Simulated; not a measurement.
# The substitutional impurity vanadium_Al in AlN (P6_3mc) at charge 0, part 2 of 2

Wanted: the geometry of vanadium_Al at charge 0 in AlN (P6_3mc), and the states that it brings. We take a cell of 96 host atoms with 1 Al taken out and 1 V put in.

Plane-wave PAW DFT, PBE; relaxation and single points of a defect supercell.

So far: The starting structure; Geometry, PBE.

## (3) Single point on the relaxed structure

Level of this step: plane-wave PAW DFT, PBE; single point of a neutral defect supercell on the structure relaxed with PBE.

This run also reports how far each state near the gap is spread, and the spin density at the nuclei.

The input, q0_M2.point/input.yaml:

```yaml
crystal:
  checkpoint: "../q0_M2.relax_smeared.run"
  host: checkpoint
basis:
  ecutwfc: 420
  xc_grid: 2
hamiltonian:
  xc: pbe
kpoints:
  mp_grid: { grid: [1, 1, 1] }
magnetization:
  spin_polarized: true
  initial_magnetization: 2
  spin_locking: { lock_magnetization: hard }
scf:
  occupations: { method: fermi_dirac, width: 0.01 }
  max_iter: 100
output:
  forces: true
  eigenvalues: true
  charged_corrections:
    epsilon: [4.48, 4.48, 4.7]
    static_epsilon: [8.29, 8.29, 9.84]
    defect_position: [0.666667, 0.666667, 0.500109]
  eigenstates: { localisation: true }
  populations: true
  efg: {}
  band_densities: [{ bands: [v1, v1] }, { bands: [c1, c1] }]
  write_density: true
  write_potential: true
  volumetric_format: npy
  elf: true
checkpoint:
  read: "../q0_M2.relax_smeared.run"
  write: "../q0_M2.point.run"
  compress: false
  write_wavefunctions: false
  write_every: 100000
```

Command:

```sh
$ dft run input.yaml --threads 4 --pin off --max-ram 9420MiB --backend cpu --events-out ev --progress --plain --runs-dir out
```

Numbers of over 12 decimals in the logs are rounded to 6 here.

What it wrote:

```text
[...]
Warning: at least one further symmetry operation maps every atom of the structure, as the run holds it, onto an atom to within 1.70e-5 (fractional), and is not used: to satisfy it, and what else the atoms miss by up to 2.00e-5, twice [...]
crystal.checkpoint: the structure is that of <dir>, a `relax` run, at its step 6: its result, under pbe at a charge of 0 e; 96 atoms read, 1 with a starting moment; crystal.structure_sha256 for this input is
[...]
Crystal: 96 atoms, lattice volume = 1021.939 Å³
Basis set: ecut = 420 eV, 20001 PW (Γ), exchange–correlation on 150×150×144 points (8 copies of the dense FFT grid, shifted against one another)
Bands: 294, of which v1, the nominal top of the filled ones, is band 197 counted from 1 (196 counted from 0)
Symmetry: 1 space group operations
[...]
k-points: 1
[...]
Starting moments: Σ|m| = 2 μB on 1 of 96 sites; this step starts from the density that it was given
[...]
SCF iter   1: F=—  HF=-46736.220590 eV  |F-HF|=—  |Δ(HF+E_count)|=         —  Δρ=1.01e-6 (↑1.01e-6 ↓7.35e-7)  dr2=1.84e-8  dr2_m=1.41e-9  M=2.000 μB ∫|m|=2.179 μB  β_m=0.30  ethr=1.48e-11  ⟨swp⟩=3.0  Hψ=1380  notcnv=0
[...]
SCF iter   2: F=-46736.220590 eV  HF=-46736.220590 eV  |F-HF|=4.75e-9  |Δ(HF+E_count)|=   3.80e-9  Δρ=7.90e-7 (↑7.90e-7 ↓5.51e-7)  dr2=1.09e-8  dr2_m=9.03e-10  M=2.000 μB ∫|m|=2.179 μB  ethr=4.67e-12  ⟨swp⟩=5.5  Hψ=2069  notcnv=0
SCF 1 converged in 2 iterations: F = -46736.220590 eV  dr2 = 1.09e-8
[...]
SCF converged after 2 iterations
Magnetization: 2.0000 μB (198.0000 up, 196.0000 down)
Absolute magnetization: 2.1819 μB (∫|ρ↑−ρ↓|, with the PAW one-centre terms)
[...]
Per-site moments (μB) at R_I (Å): [(4.806432052506546e-5, 0.783967), (4.807043499606034e-5, 0.783968), (1.761525075464591e-5, 0.784187), [... 93 left out ...]
Free energy (F): -46736.220590 eV
[...]
Internal energy: -46736.220590 eV  (E = F + TS)
E sigma→0 (E₀):  -46736.220590 eV
Fermi energy:    10.155027 (↑ 10.155027, ↓ 9.063453) eV
[...]
--- Forces (eV/Å), atoms counted from 1 ---
  atom   1  Al    -0.00019298    -0.00009194     0.00042185
  atom   2  Al     0.00037950    -0.00041863    -0.00008545
  [... 71 atoms left out ...]
  atom  74  Al     0.00123680     0.00077006    -0.00081642
  [... 2 atoms left out ...]
  atom  77  V      0.00021519    -0.00009346    -0.00605267
  [... 2 atoms left out ...]
  atom  80  N     -0.00044538     0.00002002     0.00168621
  [... 1 atom left out ...]
  atom  82  N     -0.00123323    -0.00078956     0.00142402
  atom  83  N      0.00041525    -0.00081037     0.00145215
  atom  84  N      0.00030916     0.00079518     0.00148761
  atom  85  Al    -0.00049103    -0.00038356     0.00050394
  atom  86  Al     0.00127986     0.00009373     0.00108275
  atom  87  Al    -0.00024780     0.00029274     0.00129857
  [... 4 atoms left out ...]
  atom  92  N      0.00030107     0.00000253     0.00224143
  [... 4 atoms left out ...]
  max |Σ_I F_I| component: 9.52e-4 eV/Å
--- PAW observables at the nuclei: V_zz in 10²¹ V/m², potentials from the cell's mean, atoms counted from 1 ---
  [... 146 lines on atoms farther from the defect left out ...]
  atom  74  Al V_zz =    +0.661206   η = 0.3651   by run symmetry: allowed
            electrostatic potential = -1231.018449 V   contact ρ = 10081.482717 e/Å³   contact ρ_s (e/Å³): all electrons +0.136056, valence +0.137379
  [... 4 lines on atoms farther from the defect left out ...]
  atom  77  V  V_zz =    -0.201710   η = 0.0022   by run symmetry: allowed
[...]
atom  80  N  V_zz =    +0.494529   η = 0.0019   by run symmetry: allowed
[...]
atom  82  N  V_zz =    -0.378310   η = 0.7741   by run symmetry: allowed
[...]
atom  83  N  V_zz =    -0.377683   η = 0.7752   by run symmetry: allowed
[...]
atom  84  N  V_zz =    -0.378493   η = 0.7732   by run symmetry: allowed
[...]
atom  85  Al V_zz =    +0.672560   η = 0.3662   by run symmetry: allowed
[...]
atom  86  Al V_zz =    +0.673042   η = 0.3671   by run symmetry: allowed
[...]
atom  87  Al V_zz =    +0.673304   η = 0.3646   by run symmetry: allowed
[...]
atom  92  N  V_zz =    +0.094915   η = 0.0086   by run symmetry: allowed
[...]
--- Band table (eV) ---
[...]
--- Löwdin populations: 96 sites ---
  site symbol       q [e]    m [muB]
     0     Al      1.9073     0.0003
     1     Al      1.9073     0.0003
  [... 71 atoms left out ...]
    73     Al      1.9258     0.0057
  [... 2 atoms left out ...]
    76      V     11.8709     1.9089
  [... 2 atoms left out ...]
    79      N      6.0243    -0.0012
  [... 1 atom left out ...]
    81      N      5.9712    -0.0087
    82      N      5.9712    -0.0087
    83      N      5.9712    -0.0087
    84     Al      1.9254     0.0068
    85     Al      1.9254     0.0068
    86     Al      1.9254     0.0068
  [... 4 atoms left out ...]
    91      N      5.9807    -0.0034
  [... 4 atoms left out ...]
  spilling = 0.007762 (of n_electrons = 394.000000)
--- Band densities, each state counted as filled ---
  window                                       electrons  max residual (eV)  cut levels
  bands: [v1, v1]                    1.000000 + 1.000000             6.4e-6           1
  bands: [c1, c1]                    1.000000 + 1.000000             1.3e-5           2
```

Run time: 24 s. Hardware: 4 threads of Arm Neoverse V1, shared host; peak memory 1.9 GiB; 91 s of CPU time.

States next to the filling edge at the first k-point, on the run's own zero (eigenstates.tsv). The participation number counts the atoms that a state is spread over, of 96; bands count from 0.

```tsv
spin	band	energy (eV)	occupation	participation	largest share on	share
down	190	6.484	1.00	44.2	N57	0.05
down	191	6.529	1.00	40.3	N79	0.05
down	192	6.529	1.00	40.3	N57	0.04
down	193	6.811	1.00	57.7	N71	0.03
down	194	6.811	1.00	57.7	N24	0.03
down	195	7.019	1.00	59.6	N19	0.02
down	196	11.108	0.00	94.7	N80	0.01
down	197	11.302	0.00	3.8	V77	0.50
down	198	11.302	0.00	3.8	V77	0.50
down	199	11.554	0.00	2.8	V77	0.59
down	200	11.554	0.00	2.8	V77	0.59
up	192	6.516	1.00	37.0	N80	0.04
up	193	6.807	1.00	56.8	N71	0.03
up	194	6.807	1.00	56.8	N24	0.03
up	195	7.013	1.00	59.0	N19	0.02
up	196	9.553	1.00	1.8	V77	0.75
up	197	9.553	1.00	1.8	V77	0.75
up	198	10.757	0.00	3.0	V77	0.57
up	199	10.757	0.00	3.0	V77	0.57
up	200	11.059	0.00	9.8	V77	0.31
up	201	11.137	0.00	11.6	V77	0.28
up	202	12.165	0.00	81.2	Al53	0.03
```

Under PBE at the zone centre alone, the highest filled state is spin up, spread over 2 of 96 atoms, and the lowest empty one, 1.20 eV above it, is spin up, spread over 3 of 96 atoms.

Löwdin populations of the atoms near the centre, and their excess over far atoms of the same element, which can also hold differences between inequivalent host sites (the log counts sites from 0):

```tsv
atom	distance from the centre (Å)	electrons	excess
V77	0.06	11.871	-
N92	1.96	5.981	-0.047
N83	1.98	5.971	-0.057
N82	1.99	5.971	-0.057
N84	1.99	5.971	-0.057
N80	3.08	6.024	-0.003
Al86	3.10	1.925	0.016
Al85	3.10	1.925	0.016
```

The largest moments in the atoms' spheres: V77 1.41, N84 0.00, N82 0.00, N83 0.00, Al73 0.00, Al75 0.00 μB.

Contact couplings A = (2/3) μ0 ge μB gN μN ρs / (2S h), for each element's most abundant magnetic isotope:

```tsv
atom	isotope	distance from the centre (Å)	contact spin density (e/Å³)	A (MHz)
V77	51V	0.06	-1.25	-109.2
Al73	27Al	3.11	0.136	11.8
Al74	27Al	3.11	0.136	11.8
Al75	27Al	3.11	0.136	11.7
Al30	27Al	3.15	0.116	10.0
Al52	27Al	3.15	0.116	10.0
Al54	27Al	3.16	0.116	10.0
Al76	27Al	3.16	0.116	10.0
Al78	27Al	3.15	0.116	10.0
Al28	27Al	3.15	0.116	10.0
```

Spin density in the ac plane at fractional y = 0.667, through the centre, with atoms of Al and N and V within 0.45 Å of it.

Ten even steps from '0' (0.0 e/Å³) to '9' (1.7 e/Å³), each cell a mean:
```
000000000000000000000000000000
000000000000000000000000000000
000000000000000000000000000000
000000000000000000000000000000
000000000000000000000000000000
000000000000000000000000000000
000000000000000000000000000000
000000000000000000000000000000
000000000000000000000000000000
000000000000000000000000000000
000000000000000000232100000000
000000000000000000389400000000
000000000000000000168510000000
000000000000000000011210000000
000000000000000000000000000000
000000000000000000000000000000
000000000000000000000000000000
000000000000000000000000000000
000000000000000000000000000000
000000000000000000000000000000
000000000000000000000000000000
000000000000000000000000000000
000000000000000000000000000000
000000000000000000000000000000
```
Columns run along a (10.8 Å), rows up along c (10.0 Å). Atoms in or near the plane, at fractional coordinates: Al at (0.00, 0.25), Al at (0.17, 0.50), N at (0.17, 0.19), N at (0.00, 0.44), Al at (0.00, 0.75), Al at (0.17, 0.00), N at (0.17, 0.69), N at (0.00, 0.94), Al at (0.50, 0.25), V at (0.67, 0.49), N at (0.67, 0.19), N at (0.49, 0.44), Al at (0.50, 0.75), Al at (0.67, 0.00) and more.

Electrostatic potential energy in the ac plane at fractional y = 0.667, through the centre, with atoms of Al and N and V within 0.45 Å of it. With pseudopotentials it is smooth inside the atoms' cores, unlike the true potential.

Ten even steps from '_' (-44 eV) to '@' (11 eV), each cell a mean:
```
__==##**####**##@@@@@@@@@@##..__--##**####**##@@@@@@@@@@##..
__::%%##****##%%@@@@@@@@@@**____::%%##****##%%@@@@@@@@@@**__
==##@@@@%%%%@@@@@@@@@@@@@@%%++==##@@@@%%%%@@@@@@@@@@@@@@%%++
##%%@@@@@@@@@@@@@@@@@@@@@@%%####%%@@@@@@@@@@@@@@@@@@@@@@%%##
****##@@@@@@@@@@@@@@@@@@%%##******##@@@@@@@@@@@@@@@@@@%%##**
%%####%%####%%@@@@@@@@@@%%**##%%####%%##**%%@@@@@@@@@@%%**##
##**##**..__==%%@@@@@@@@%%**####**##**..__--%%@@@@@@@@%%**##
**##%%**____::%%@@@@@@@@@@##****##%%**____--%%@@@@@@@@@@##**
%%@@@@%%++==##@@@@@@@@@@@@@@%%%%@@@@@@**++##@@@@@@@@@@@@@@%%
@@@@@@%%%%##%%@@@@@@@@@@@@@@@@@@@@@@@@%%##%%@@@@@@@@@@@@@@@@
@@@@%%##******##@@@@@@@@@@@@@@@@@@%%**======##@@@@@@@@@@@@@@
##%%%%**##%%##**%%@@@@@@@@@@####%%%%====++==++%%@@@@@@@@@@##
__==##**####**##@@@@@@@@@@**....++##========**%%@@@@@@@@##..
__--%%##****##%%@@@@@@@@@@==____==%%**====++%%@@@@@@@@@@**__
==##@@@@%%%%@@@@@@@@@@@@@@%%====##@@@@%%%%%%@@@@@@@@@@@@%%++
##%%@@@@@@@@@@@@@@@@@@@@@@%%####%%@@@@@@@@@@@@@@@@@@@@@@%%%%
****##@@@@@@@@@@@@@@@@@@%%##******%%@@@@@@@@@@@@@@@@@@%%##**
%%####%%####%%@@@@@@@@@@##**%%%%####%%####%%@@@@@@@@@@%%**%%
##**##**..__==%%@@@@@@@@%%**####**##**..__--%%@@@@@@@@%%**##
**##%%**____::%%@@@@@@@@@@##****##%%**____--%%@@@@@@@@@@##**
%%@@@@%%++==##@@@@@@@@@@@@@@%%%%@@@@%%**==##@@@@@@@@@@@@@@%%
@@@@@@%%####%%@@@@@@@@@@@@@@@@@@@@@@%%####%%@@@@@@@@@@@@@@@@
@@@@%%##******##@@@@@@@@@@@@@@@@@@%%##******##@@@@@@@@@@@@@@
##%%%%**%%%%##**%%@@@@@@@@@@%%##%%%%**%%%%##**%%@@@@@@@@@@%%
```
Columns run along a (10.8 Å; values clipped at the 3rd and 97th percentile), rows up along c (10.0 Å). Atoms in or near the plane, at fractional coordinates: Al at (0.00, 0.25), Al at (0.17, 0.50), N at (0.17, 0.19), N at (0.00, 0.44), Al at (0.00, 0.75), Al at (0.17, 0.00), N at (0.17, 0.69), N at (0.00, 0.94), Al at (0.50, 0.25), V at (0.67, 0.49), N at (0.67, 0.19), N at (0.49, 0.44), Al at (0.50, 0.75), Al at (0.67, 0.00) and more.

Valence density in the ac plane at fractional y = 0.667, through the centre, with atoms of Al and N and V within 0.45 Å of it. It is the smooth field of the valence electrons, not physical close to the nuclei.

Ten steps, logarithmic in the rise over the least value, from '0' (0 e/Å³) to '9' (12 e/Å³), each cell a mean:
```
764200011001256764200011001256
764210111001256764210111001256
653110000000245653110000000245
332100000000123332100000000123
111122110000011111222210000011
012344421000100012345421000100
013567632000110013567642000110
013577641000111013567641000111
012456431000000012355421000000
001233310000000001234310000000
221111110000112212477620000012
443100010000234433699841000234
764200011001356654699841001256
764210111001357764466521001257
653110000000245643111110000245
332100000000123331100000000123
111122110000111111122210000011
012344421000100012345421000100
013567632000110013567641000110
013567641000111013567641000111
012456531000000012455431000000
001233310000000001233310000000
211111110000012221111110000012
443100010000234443100010000134
```
Columns run along a (10.8 Å), rows up along c (10.0 Å). Atoms in or near the plane, at fractional coordinates: Al at (0.00, 0.25), Al at (0.17, 0.50), N at (0.17, 0.19), N at (0.00, 0.44), Al at (0.00, 0.75), Al at (0.17, 0.00), N at (0.17, 0.69), N at (0.00, 0.94), Al at (0.50, 0.25), V at (0.67, 0.49), N at (0.67, 0.19), N at (0.49, 0.44), Al at (0.50, 0.75), Al at (0.67, 0.00) and more.

From the caveats of place-levels on the PBE run of this state at the zone centre alone, each cut to its opening words:

- charge 0 (2 μB): its only k-point is the zone centre, where a defect's energies can be off by tenths of an eV or more
- charge 0 (2 μB): flagged: stability check not made

## (4) Summary of results

```yaml
charge: 0
total_moment: 2.00 μB, locked in the input
energy_gained_in_the_first_finished_relaxation_of_this_state_as_set_up: 2.69 eV, from the randomly displaced start
largest_displacement_from_the_ideal_sites: 0.08 Å
neighbours_of_v77: N 1.97, N 1.97, N 1.97, N 2.02, N 3.02, Al 3.07, Al 3.07, Al 3.07 Å
move_of_v77_off_its_site: 0.06 Å
highest_filled_state_at_the_first_k_point: spin up, spread over 2 of 96 atoms
lowest_empty_state_at_the_first_k_point: 1.20 eV above it, spin up, spread over 3 of 96 atoms
largest_moment_in_an_atom_s_sphere: 1.41 μB on V77
largest_contact_hyperfine_coupling: -109 MHz (51V, V77)
```

**Reading.** At charge 0 the cell relaxes by 2.69 eV from its start (a figure that depends in part on that start) in its first finished relaxation; after the last one (PBE) atoms stand up to 0.08 Å from the ideal sites; at the first k-point the highest filled state is spread over 2 of 96 atoms and the lowest empty one lies 1.20 eV above it. place-levels (PBE) holds charge 0 at 2 μB (lowest) and 0 μB (0.44 eV over the lowest). The energy fell by 2.693 eV from the randomly displaced start; against the sites as typed, N84 ends farthest off, by 0.08 Å, once the mean shift is taken out. What this leaves open: sampling at the zone centre alone can move energies of charged and open-shell states by tenths of an eV or more in cells of this size; PBE makes the gap too small and tends to spread out bound carriers.

[Logs are printed without paths, hosts, clocks, repeated set-up lines and the standing remarks that a program may print on its own settings, such as how far it seeks lower states.]

[Hosts, paths, dates, database ids (printed as entryN), source tags and the programs' standing remarks are cut or masked in the printed files.]

[A defect's name tells the site on which it was built; relaxed atoms can leave that site.]

[For some hosts the program warned that the k-mesh of the response run may be too coarse for force constants and the static dielectric constant; such warnings are not shown here.]
